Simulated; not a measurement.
**Charge state −4 of V_Ta in LiTaO3 (R3c)**

How does the lattice of LiTaO3 (R3c) respond to V_Ta at charge −4, and which states lie at the filling edge? The model is a cell of 80 host atoms with 1 Ta taken out.

Method: plane-wave PAW DFT, PBEsol; relaxation and single points of a defect supercell at fixed charge in a uniform background.

**1. The structure**

The cell holds 79 atoms: 16 Li, 15 Ta and 48 O. Its edges and angles: a = 10.934 Å, b = 10.934 Å, c = 10.934 Å, α = 56.1°, β = 56.1°, γ = 56.1°. It derives from LiTaO3 (space group R3c). Nearest the centre at fractional (0.500, 0.500, 0.500): O55 at 1.92 Å, O67 at 1.92 Å, O36 at 1.92 Å, O29 at 2.06 Å, O48 at 2.06 Å, O14 at 2.06 Å, Li2 at 2.99 Å, Li30 at 3.05 Å. The cell carries charge −4.

Structure file:

```xyz
79
Lattice="5.1392 2.9671 9.1830 -5.1392 2.9671 9.1830 0.0000 -5.9342 9.1830" Properties=species:S:1:pos:R:3 pbc="T T T"
Li    0.0000    0.0000    3.8900
Li    0.0000    0.0000   10.7772
Ta    0.0000    0.0000    6.8761
O     0.6359    1.5305    7.8359
O    -0.9262    1.2690    5.5401
O     1.5621    0.1676    5.5401
O    -0.6359   -1.4367    5.5401
O    -1.6434   -0.2145    7.8359
O     1.0075   -1.3160    7.8359
Li    0.0000   -2.9671    8.4815
Li    0.0000   -2.9671   15.3687
Ta    0.0000   -2.9671   18.3549
Ta    0.0000   -2.9671   11.4676
O     0.6359   -1.4367   12.4274
O    -0.9262   -1.6981   10.1316
O     1.5621   -2.7995   10.1316
O    -0.6359   -4.4038   10.1316
O    -1.6434   -3.1816   12.4274
O     1.0075   -4.2831   12.4274
Li   -2.5696    1.4836    8.4815
Li   -2.5696    1.4836   15.3687
Ta   -2.5696    1.4836   18.3549
Ta   -2.5696    1.4836   11.4676
O    -1.9337    3.0140   12.4274
O    -3.4958    2.7526   10.1316
O    -1.0075    1.6512   10.1316
O    -3.2055    0.0469   10.1316
O    -4.2130    1.2690   12.4274
O    -1.5621    0.1676   12.4274
Li   -2.5696   -1.4836   13.0730
Li   -2.5696   -1.4836   19.9602
Ta   -2.5696   -1.4836   22.9464
Ta   -2.5696   -1.4836   16.0591
O    -1.9337    0.0469   17.0189
O    -3.4958   -0.2145   14.7231
O    -1.0075   -1.3160   14.7231
O    -3.2055   -2.9202   14.7231
O    -4.2130   -1.6981   17.0189
O    -1.5621   -2.7995   17.0189
Li    2.5696    1.4836    8.4815
Li    2.5696    1.4836   15.3687
Ta    2.5696    1.4836   18.3549
Ta    2.5696    1.4836   11.4676
O     3.2055    3.0140   12.4274
O     1.6434    2.7526   10.1316
O     4.1317    1.6512   10.1316
O     1.9337    0.0469   10.1316
O     0.9262    1.2690   12.4274
O     3.5771    0.1676   12.4274
Li    2.5696   -1.4836   13.0730
Li    2.5696   -1.4836   19.9602
Ta    2.5696   -1.4836   22.9464
Ta    2.5696   -1.4836   16.0591
O     3.2055    0.0469   17.0189
O     1.6434   -0.2145   14.7231
O     4.1317   -1.3160   14.7231
O     1.9337   -2.9202   14.7231
O     0.9262   -1.6981   17.0189
O     3.5771   -2.7995   17.0189
Li    0.0000    2.9671   13.0730
Li    0.0000    2.9671   19.9602
Ta    0.0000    2.9671   22.9464
Ta    0.0000    2.9671   16.0591
O     0.6359    4.4976   17.0189
O    -0.9262    4.2362   14.7231
O     1.5621    3.1347   14.7231
O    -0.6359    1.5305   14.7231
O    -1.6434    2.7526   17.0189
O     1.0075    1.6512   17.0189
Li    0.0000    0.0000   17.6645
Li    0.0000    0.0000   24.5517
Ta    0.0000    0.0000   27.5379
Ta    0.0000    0.0000   20.6506
O     0.6359    1.5305   21.6104
O    -0.9262    1.2690   19.3146
O     1.5621    0.1676   19.3146
O    -0.6359   -1.4367   19.3146
O    -1.6434   -0.2145   21.6104
O     1.0075   -1.3160   21.6104
```

Known beforehand: the electronic dielectric constant, (5.06, 5.06, 5.17), and the static one, (42.66, 42.66, 37.55), from a response run on this crystal (DFPT, PBEsol) at that run's own cell.

The cell's shortest repeat is 10.3 Å.

Spin is on, and the cell's moment is fixed at 1 μB.

**2. Relaxation, PBEsol**

Each atom starts 0.05 Å or so off its site in a random direction: a symmetric start keeps its symmetry, and would miss off-centre moves and Jahn–Teller distortions. Forces are taken at one point at (¼, ¼, ¼). The cell holds 4 electrons more than the neutral one, with a uniform background that keeps it neutral on the whole. The electron count is odd, so at least one spin is unpaired; this run locks the moment at 1 μB.

File qm4_M1.relax/input.yaml:

```yaml
crystal:
  lattice:
    - [2.56960308, 1.48356101, 4.59149847]
    - [-2.56960308, 1.48356101, 4.59149847]
    - [0.0, -2.96712207, 4.59149845]
  atoms:
    - { symbol: Li, position: [0.28240328, 0.28240328, 0.28240328] }
    - { symbol: Li, position: [0.78240328, 0.78240328, 0.78240328] }
    - { symbol: Ta, position: [0.99919127, 0.99919127, 0.99919127] }
    - { symbol: Ta, position: [0.49919127, 0.49919127, 0.49919127] }
    - { symbol: O, position: [0.86454189, 0.61706691, 0.22499564] }
    - { symbol: O, position: [0.36454189, 0.72499564, 0.11706691] }
    - { symbol: O, position: [0.72499564, 0.11706691, 0.36454189] }
    - { symbol: O, position: [0.11706691, 0.36454189, 0.72499564] }
    - { symbol: O, position: [0.22499564, 0.86454189, 0.61706691] }
    - { symbol: O, position: [0.61706691, 0.22499564, 0.86454189] }
  supercell: [2, 2, 2]
  defects: [{ vacancy: 2 }]
total_charge: -4
basis:
  ecutwfc: 420
  xc_grid: 2
hamiltonian:
  xc: pbesol
kpoints:
  mp_grid: { grid: [1, 1, 1], shift: [0.25, 0.25, 0.25] }
magnetization:
  spin_polarized: true
  initial_magnetization: 1
  spin_locking: { lock_magnetization: hard }
scf:
  occupations: { method: fixed }
  max_iter: 80
output:
  forces: true
  charged_corrections:
    epsilon: [5.06, 5.06, 5.17]
    static_epsilon: [42.66, 42.66, 37.55]
relax:
  f_tol: 0.02
  max_steps: 80
  random_displacement: { amplitude: 0.05, seed: 4958 }
checkpoint:
  write: "../qm4_M1.relax.run"
  compress: false
  write_wavefunctions: true
  write_every: 100000
```

Started as:

```bash
> dft run input.yaml --threads 4 --pin off --max-ram 14131MiB --backend cpu --events-out ev --progress --plain --runs-dir out
```

Numbers of over 12 decimals in the logs are rounded to 6 here.

Output:

```text
[... repeated set-up lines and file paths are left out, and long positions are rounded to six places ...]
Engine: dft, aarch64-unknown-linux-gnu
Pseudopotentials: kind: paw
Pseudopotential: Li, paw, valence charge 3, recommended cutoff 420 eV (normal), Li.paw
Pseudopotential: Ta, paw, valence charge 13, recommended cutoff 420 eV (normal), Ta.paw
Pseudopotential: O, paw, valence charge 6, recommended cutoff 420 eV (normal), O.paw
Functional definition: PBEsol
  exchange = pbesol_x
  correlation = pbesol_c
Crystal: 79 atoms, lattice volume = 840.170 Å³
Basis set: ecut = 420 eV, 16399 PW (Γ), exchange–correlation on 150×150×150 points (8 copies of the dense FFT grid, shifted against one another)
Bands: 347, of which v1, the nominal top of the filled ones, is band 268 counted from 1 (267 counted from 0)
Symmetry: 1 space group operations
k-points: 1
Non-local potential: Li, projectors of the file, l = 0: 3, l = 1: 2, l = 2: 1
Non-local potential: Ta, projectors of the file, l = 0: 3, l = 1: 2, l = 2: 2, l = 3: 1
Non-local potential: O, projectors of the file, l = 0: 2, l = 1: 2, l = 2: 1
PAW form: soft (Blöchl's): semilocal exchange-correlation on the pseudo side does not see the compensation charge
PAW frozen core: Ta, regenerated for the run's functional, and the local potential with it (the file was generated under x = pbe(κ = 0.804, μ = 0.219515), c = pbe(β = 0.066725))
PAW frozen core: O, regenerated for the run's functional, and the local potential with it (the file was generated under x = pbe(κ = 0.804, μ = 0.219515), c = pbe(β = 0.066725))
PAW one-centre angular grid: Li, 110 points (default); XC on 64 Gauss nodes
PAW one-centre angular grid: Ta, 590 points (default); XC on 64 Gauss nodes
PAW one-centre angular grid: O, 110 points (default); XC on 64 Gauss nodes
Initial density: superposition of atomic densities (chi_scale 0.1, normalization cell, long waves kept (reshape's long-wave potential 0.45 eV rms))
Starting moments: Σ|m| = 1 μB on 79 of 79 sites
Initial wavefunctions: pseudopotential atomic-orbital guess
Functional: x = pbesol(κ = 0.804, μ = 0.123457), c = pbesol(β = 0.046)
SCF iter   1: F=—  HF=-177312.954642 eV  |F-HF|=—  |Δ(HF+E_count)|=         —  Δρ=3.35e-2 (↑2.85e-2 ↓3.35e-2)  dr2=2.63e1  dr2_m=3.37e-1  M=1.000 μB ∫|m|=1.061 μB  β_m=0.30  ethr=3.10e-3  ⟨swp⟩=4.0  Hψ=2154  notcnv=0  defer=154
preconditioner: auto → Resta (q_TF=auto, 2.531 Å⁻¹)  ε∞=5.0  [insulator: Δε(μ)=0.061 eV  Ē_g=12.610 eV  n_scr=222 (ndim 8)  ℏωp=25.1 eV  f_vac=0.000  ε∞_Penn≈5.0]
spin=Collinear: Resta preconditioning applied to the charge; magnetization (m = ρ↑ − ρ↓) channel mixes plain (no charge-response kernel on spin).
SCF iter   2: F=—  HF=-177310.651029 eV  |F-HF|=—  |Δ(HF+E_count)|=    2.30e0  Δρ=2.48e-2 (↑2.00e-2 ↓2.48e-2)  dr2=1.11e1  dr2_m=4.33e-1  M=1.000 μB ∫|m|=1.113 μB  β_m=0.42  ethr=3.10e-3  ⟨swp⟩=2.0  Hψ=881  notcnv=0  defer=154
SCF iter   3: F=—  HF=-177310.570622 eV  |F-HF|=—  |Δ(HF+E_count)|=   8.04e-2  Δρ=2.23e-2 (↑1.41e-2 ↓2.23e-2)  dr2=8.53e0  dr2_m=4.13e-1  M=1.000 μB ∫|m|=1.128 μB  β_m=0.48  ethr=2.07e-3  ⟨swp⟩=2.5  Hψ=1012  notcnv=0  defer=152
SCF iter   4: F=—  HF=-177310.227408 eV  |F-HF|=—  |Δ(HF+E_count)|=   3.43e-1  Δρ=1.68e-2 (↑8.10e-3 ↓1.68e-2)  dr2=5.33e0  dr2_m=2.95e-1  M=1.000 μB ∫|m|=1.179 μB  β_m=0.43  ethr=1.59e-3  ⟨swp⟩=2.5  Hψ=851  notcnv=0  defer=154
SCF iter   5: F=—  HF=-177309.981542 eV  |F-HF|=—  |Δ(HF+E_count)|=   2.46e-1  Δρ=1.30e-2 (↑4.41e-3 ↓1.30e-2)  dr2=2.55e0  dr2_m=2.22e-1  M=1.000 μB ∫|m|=1.171 μB  β_m=0.35  ethr=9.97e-4  ⟨swp⟩=2.0  Hψ=1015  notcnv=0  defer=152
SCF iter   6: F=—  HF=-177309.789617 eV  |F-HF|=—  |Δ(HF+E_count)|=   1.92e-1  Δρ=9.12e-3 (↑1.79e-3 ↓9.12e-3)  dr2=8.96e-1  dr2_m=1.61e-1  M=1.000 μB ∫|m|=1.187 μB  β_m=0.53  ethr=4.76e-4  ⟨swp⟩=2.0  Hψ=841  notcnv=0  defer=149
SCF iter   7: F=—  HF=-177309.799579 eV  |F-HF|=—  |Δ(HF+E_count)|=   9.96e-3  Δρ=1.12e-2 (↑1.01e-3 ↓1.12e-2)  dr2=1.32e0  dr2_m=2.32e-1  M=1.000 μB ∫|m|=1.218 μB  β_m=0.43  ethr=1.67e-4  ⟨swp⟩=2.0  Hψ=652  notcnv=0  defer=152
SCF iter   8: F=—  HF=-177309.792733 eV  |F-HF|=—  |Δ(HF+E_count)|=   6.85e-3  Δρ=8.10e-3 (↑6.72e-4 ↓8.10e-3)  dr2=6.69e-1  dr2_m=1.28e-1  M=1.000 μB ∫|m|=1.203 μB  β_m=0.57  ethr=1.67e-4  ⟨swp⟩=1.0  Hψ=633  notcnv=0  defer=149
SCF iter   9: F=—  HF=-177309.792870 eV  |F-HF|=—  |Δ(HF+E_count)|=   1.37e-4  Δρ=6.53e-3 (↑6.68e-4 ↓6.53e-3)  dr2=4.92e-1  dr2_m=7.64e-2  M=1.000 μB ∫|m|=1.193 μB  β_m=0.79  ethr=1.25e-4  ⟨swp⟩=1.5  Hψ=547  notcnv=0  defer=149
SCF iter  10: F=—  HF=-177309.834943 eV  |F-HF|=—  |Δ(HF+E_count)|=   4.21e-2  Δρ=1.01e-2 (↑7.09e-4 ↓1.01e-2)  dr2=1.05e0  dr2_m=1.93e-1  M=1.000 μB ∫|m|=1.232 μB  β_m=0.56  ethr=9.20e-5  ⟨swp⟩=2.0  Hψ=707  notcnv=0  defer=151
SCF iter  11: F=—  HF=-177309.818752 eV  |F-HF|=—  |Δ(HF+E_count)|=   1.62e-2  Δρ=9.25e-3 (↑2.52e-4 ↓9.25e-3)  dr2=8.33e-1  dr2_m=1.64e-1  M=1.000 μB ∫|m|=1.230 μB  β_m=0.45  ethr=9.20e-5  ⟨swp⟩=1.5  Hψ=630  notcnv=0  defer=149
SCF iter  12: F=—  HF=-177309.806302 eV  |F-HF|=—  |Δ(HF+E_count)|=   1.24e-2  Δρ=7.92e-3 (↑1.83e-4 ↓7.92e-3)  dr2=6.34e-1  dr2_m=1.19e-1  M=1.000 μB ∫|m|=1.222 μB  β_m=0.89  ethr=9.20e-5  ⟨swp⟩=2.0  Hψ=549  notcnv=0  defer=149
SCF iter  13: F=—  HF=-177309.803341 eV  |F-HF|=—  |Δ(HF+E_count)|=   2.96e-3  Δρ=9.77e-3 (↑3.94e-4 ↓9.77e-3)  dr2=9.73e-1  dr2_m=1.81e-1  M=1.000 μB ∫|m|=1.233 μB  β_m=0.57  ethr=9.20e-5  ⟨swp⟩=2.0  Hψ=557  notcnv=0  defer=149
SCF iter  14: F=—  HF=-177309.794521 eV  |F-HF|=—  |Δ(HF+E_count)|=   8.82e-3  Δρ=7.17e-3 (↑1.20e-4 ↓7.17e-3)  dr2=5.18e-1  dr2_m=9.77e-2  M=1.000 μB ∫|m|=1.206 μB  β_m=0.50  ethr=9.20e-5  ⟨swp⟩=1.0  Hψ=545  notcnv=0  defer=149
SCF iter  15: F=—  HF=-177309.796730 eV  |F-HF|=—  |Δ(HF+E_count)|=   2.21e-3  Δρ=6.94e-3 (↑6.41e-5 ↓6.94e-3)  dr2=4.72e-1  dr2_m=9.32e-2  M=1.000 μB ∫|m|=1.214 μB  β_m=0.43  ethr=9.20e-5  ⟨swp⟩=1.0  Hψ=545  notcnv=0  defer=149
SCF iter  16: F=—  HF=-177309.793245 eV  |F-HF|=—  |Δ(HF+E_count)|=   3.48e-3  Δρ=3.78e-3 (↑7.27e-5 ↓3.78e-3)  dr2=1.45e-1  dr2_m=2.76e-2  M=1.000 μB ∫|m|=1.193 μB  β_m=0.40  ethr=8.82e-5  ⟨swp⟩=1.0  Hψ=632  notcnv=0  defer=149
SCF iter  17: F=—  HF=-177309.792730 eV  |F-HF|=—  |Δ(HF+E_count)|=   5.15e-4  Δρ=2.20e-4 (↑3.77e-5 ↓2.20e-4)  dr2=2.23e-4  dr2_m=1.03e-4  M=1.000 μB ∫|m|=1.174 μB  β_m=0.44  ethr=2.71e-5  ⟨swp⟩=1.0  Hψ=545  notcnv=0  defer=149
SCF iter  18: F=—  HF=-177309.792817 eV  |F-HF|=—  |Δ(HF+E_count)|=   8.72e-5  Δρ=1.12e-3 (↑3.61e-5 ↓1.12e-3)  dr2=1.24e-2  dr2_m=2.40e-3  M=1.000 μB ∫|m|=1.175 μB  β_m=0.44  ethr=4.17e-8  ⟨swp⟩=2.0  Hψ=914  notcnv=0  defer=149
[...]
relax step  23: F+E_penalty+E_count = -177315.67106888 eV  Δ(F+E_penalty+E_count) = -3.179e-3 eV  max|allowed force component| = 1.854e-1 eV/Å  Δτ_max = 0.0558 Å  (6 SCF iters, dr2 threshold 2.81e-5 eV, accepted)
relax step  24: F+E_penalty+E_count = -177315.67820129 eV  Δ(F+E_penalty+E_count) = -7.132e-3 eV  max|allowed force component| = 3.836e-2 eV/Å  Δτ_max = 0.0134 Å  (5 SCF iters, dr2 threshold 2.83e-5 eV, accepted)
relax step  25: F+E_penalty+E_count = -177315.67910940 eV  Δ(F+E_penalty+E_count) = -9.081e-4 eV  max|allowed force component| = 2.576e-2 eV/Å  Δτ_max = 0.0111 Å  (7 SCF iters, accepted)
relax step  26: F+E_penalty+E_count = -177315.67575604 eV  Δ(F+E_penalty+E_count) = +3.353e-3 eV  max|allowed force component| = 8.704e-2 eV/Å  Δτ_max = 0.0515 Å  (8 SCF iters, rejected (line search))
SCF iter   1: F=—  HF=-177315.680469 eV  |F-HF|=—  |Δ(HF+E_count)|=         —  Δρ=5.74e-4 (↑4.83e-4 ↓5.74e-4)  dr2=6.42e-3  dr2_m=2.08e-4  M=1.000 μB ∫|m|=1.129 μB  β_m=0.30  ethr=1.17e-5  ⟨swp⟩=4.5  Hψ=1348  notcnv=0  defer=155
SCF iter   2: F=—  HF=-177315.680017 eV  |F-HF|=—  |Δ(HF+E_count)|=   4.52e-4  Δρ=3.88e-4 (↑3.27e-4 ↓3.88e-4)  dr2=2.65e-3  dr2_m=1.07e-4  M=1.000 μB ∫|m|=1.129 μB  β_m=0.53  ethr=1.20e-6  ⟨swp⟩=1.0  Hψ=716  notcnv=0  defer=155
SCF iter   3: F=—  HF=-177315.679895 eV  |F-HF|=—  |Δ(HF+E_count)|=   1.22e-4  Δρ=1.35e-4 (↑1.11e-4 ↓1.35e-4)  dr2=5.02e-4  dr2_m=1.24e-5  M=1.000 μB ∫|m|=1.129 μB  β_m=0.55  ethr=4.95e-7  ⟨swp⟩=2.0  Hψ=932  notcnv=0  defer=149
SCF iter   4: F=—  HF=-177315.679829 eV  |F-HF|=—  |Δ(HF+E_count)|=   6.55e-5  Δρ=3.67e-5 (↑3.33e-5 ↓3.67e-5)  dr2=4.28e-5  dr2_m=2.76e-7  M=1.000 μB ∫|m|=1.129 μB  β_m=0.64  ethr=9.39e-8  ⟨swp⟩=2.0  Hψ=1021  notcnv=0  defer=149
SCF iter   5: F=—  HF=-177315.679901 eV  |F-HF|=—  |Δ(HF+E_count)|=   7.16e-5  Δρ=3.33e-5 (↑1.97e-5 ↓3.33e-5)  dr2=2.20e-5  dr2_m=7.87e-7  M=1.000 μB ∫|m|=1.128 μB  β_m=0.60  ethr=7.99e-9  ⟨swp⟩=2.0  Hψ=1020  notcnv=0  defer=149
SCF iter   6: F=—  HF=-177315.679900 eV  |F-HF|=—  |Δ(HF+E_count)|=   8.60e-7  Δρ=8.32e-6 (↑6.89e-6 ↓8.32e-6)  dr2=1.45e-6  dr2_m=4.04e-8  M=1.000 μB ∫|m|=1.129 μB  β_m=0.64  ethr=4.12e-9  ⟨swp⟩=2.0  Hψ=974  notcnv=0  defer=149
SCF iter   7: F=—  HF=-177315.679900 eV  |F-HF|=—  |Δ(HF+E_count)|=   5.70e-7  Δρ=4.24e-6 (↑3.60e-6 ↓4.24e-6)  dr2=4.61e-7  dr2_m=8.09e-9  M=1.000 μB ∫|m|=1.129 μB  β_m=0.66  ethr=2.70e-10  ⟨swp⟩=2.0  Hψ=1021  notcnv=0  defer=149
SCF iter   8: F=-177315.679901 eV  HF=-177315.679901 eV  |F-HF|=2.42e-8  |Δ(HF+E_count)|=   1.75e-7  Δρ=1.11e-6 (↑1.01e-6 ↓1.11e-6)  dr2=4.08e-8  dr2_m=4.32e-10  M=1.000 μB ∫|m|=1.128 μB  ethr=1.87e-11  ⟨swp⟩=2.0  Hψ=2253  notcnv=0
SCF 27 converged in 8 iterations: F = -177315.679901 eV  dr2 = 4.08e-8
relax step  27: F+E_penalty+E_count = -177315.67990061 eV  Δ(F+E_penalty+E_count) = -7.912e-4 eV  max|allowed force component| = 1.403e-2 eV/Å  Δτ_max = 0.0251 Å  (8 SCF iters, accepted)
NSCF: frozen V_eff on 1 k-points
the band table was solved once a step of the walk had ended and its energy, with any forces and stress, was formed, with the checks that follow a solve (3009 applications of the Hamiltonian). They found nothing against the state; [...]
SCF converged after 8 iterations
Stability checked in part: among states of this total moment the steps that led to this state did not find it unstable. No probe was made; neither looks for a lower state of another moment (fixed_total_moment; see scf.lower_state_search)
Magnetization: 1.0000 μB (268.0000 up, 267.0000 down)
Absolute magnetization: 1.1300 μB (∫|ρ↑−ρ↓|, with the PAW one-centre terms)
Spin contamination: 0.0046 ħ² per cell (⟨S²⟩ above its minimum at these occupations)
Per-site moments (μB) at R_I (Å): [(-4.6328653263963165e-6, 0.821324), (-4.567559224011093e-6, 0.818226), (-4.8027016993051456e-5, 0.791250), [... 76 left out ...]
Free energy (F): -177315.679901 eV
Harris-Foulkes:  -177315.679901 eV  (|F-HF|=2.42e-8)
Internal energy: -177315.679901 eV  (E = F + TS)
E sigma→0 (E₀):  -177315.679901 eV
Fermi energy:    7.381936 (↑ 7.370766, ↓ 7.381936) eV
--- Per-component energies (eV) ---
  E_band       = -4698.543808
  E_kinetic    = 14290.223449
  E_local      = -32454.154846  (includes V_loc(G=0)·N_el)
  E_nonlocal   = 2063.034824
  E_hartree    = 11431.001056
  E_xc         = -6956.446263
  E_vxc        = -7809.523016  (∫ρ·V_xc dr)
  E_paw        = -131734.168913  (= ΣΔE_a)
  E_vpaw       = -3650.246439  (= ΣTr[D̂ρ^β])
  E_aug_tail   = 0.120981  (compensation charges beyond the density's cutoff)
  E_ewald      = -33960.188705
  E_core_change = 4.898517  (= ΣΔE_core)
  E_smearing   = -0.000000  (= −TS)
  E_closure    = 0.000000  (closes the sum)
  E_deformation_potential = -70.306950  (in the stress; not in F)
  Σ components = -177315.679901   (vs F -177315.679901, Δ=0.00e0)
--- Forces (eV/Å), atoms counted from 1 ---
  atom   1  Li    -0.00000422     0.00038749    -0.00075206
  atom   2  Li     0.00027913     0.00045614    -0.00183811
  [... 11 atoms left out ...]
  atom  14  O     -0.00047860    -0.00042890    -0.00004452
  [... 14 atoms left out ...]
  atom  29  O     -0.00101935    -0.00305981     0.00316053
  atom  30  Li    -0.00070847     0.00152965     0.00054339
  [... 5 atoms left out ...]
  atom  36  O      0.00142655    -0.00069184    -0.00171417
  [... 11 atoms left out ...]
  atom  48  O      0.00416396     0.00295807    -0.00444731
  [... 1 atom left out ...]
  atom  50  Li     0.00417761    -0.00410281     0.00228779
  [... 4 atoms left out ...]
  atom  55  O     -0.00134300    -0.00115388    -0.00026707
  [... 4 atoms left out ...]
  atom  60  Li     0.00122355     0.00229405    -0.00004984
  [... 6 atoms left out ...]
  atom  67  O      0.00054684    -0.00090603    -0.00211797
  [... 12 atoms left out ...]
  max |Σ_I F_I| component: 7.64e-5 eV/Å
--- Charged-cell corrections in eV (Makov–Payne, q = -4.000 e, ε = [42.660, 42.660, 37.550]) ---
  F (periodic)     = -177315.679901  (uncorrected; the corrections below are reported, never added to it)
  E_corr1          = +0.859092  (monopole, q²α_M/2ε̄L, of the cell on which ε is isotropic)
  F Makov-Payne    = -177314.820809  (F + E_corr1; no measured alignment; for a localised charge, not one spread in a band: unchecked)
  no potential alignment in this run, which stands beside a crystal: run the host's input off dft write-host-input, and read the two finished runs by dft place-levels (neither reads a slab, a wire or a sheet, whose cell leaves a vacuum)
--- Band table (eV) ---
  k-point 0 ↑: bands = ["-59.9526", "-59.8799", "-59.8372", "-59.8295", [... 339 left out ...] "17.5958", "17.6400", "17.6903", "17.7244"]
  k-point 0 ↓: bands = ["-59.9526", "-59.8806", "-59.8374", "-59.8298", [... 339 left out ...] "17.6057", "17.6439", "17.6966", "17.7336"]
--- Relaxed structure (27 steps of the walk, 24 accepted, 0 SCFs on fresh bases) ---
  F+E_penalty+E_count = -177315.67990061 eV   max|allowed force component| = 1.403e-2 eV/Å
  atoms:
    - { symbol: Li, position: [0.136547, 0.140812, 0.146534] }
    - { symbol: Li, position: [0.405091, 0.410361, 0.399061] }
    [... 11 atoms left out ...]
    - { symbol: O, position: [0.418226, 0.305632, 0.619460] }
    [... 14 atoms left out ...]
    - { symbol: O, position: [0.295511, 0.617344, 0.427104] }
    - { symbol: Li, position: [0.284995, 0.519834, 0.626554] }
    [... 5 atoms left out ...]
    - { symbol: O, position: [0.357615, 0.552270, 0.711507] }
    [... 11 atoms left out ...]
    - { symbol: O, position: [0.617591, 0.420363, 0.301461] }
    [... 1 atom left out ...]
    - { symbol: Li, position: [0.620723, 0.295958, 0.514309] }
    [... 4 atoms left out ...]
    - { symbol: O, position: [0.707660, 0.358366, 0.555962] }
    [... 4 atoms left out ...]
    - { symbol: Li, position: [0.610299, 0.627838, 0.184975] }
    [... 6 atoms left out ...]
    - { symbol: O, position: [0.556219, 0.717163, 0.324681] }
    [... 12 atoms left out ...]
```

It took 12 min on 4 threads of Arm Neoverse V2, shared host; peak memory 3.4 GiB; 46 min of CPU time.

[end of part 1 of 2]

[Logs are printed without paths, hosts, clocks, repeated set-up lines and the standing remarks that a program may print on its own settings, such as how far it seeks lower states.]

[Hosts, paths, dates, database ids (printed as entryN), source tags and the programs' standing remarks are cut or masked in the printed files.]

[A defect's name tells the site on which it was built; relaxed atoms can leave that site.]

[For some hosts the program warned that the k-mesh of the response run may be too coarse for force constants and the static dielectric constant; such warnings are not shown here.]
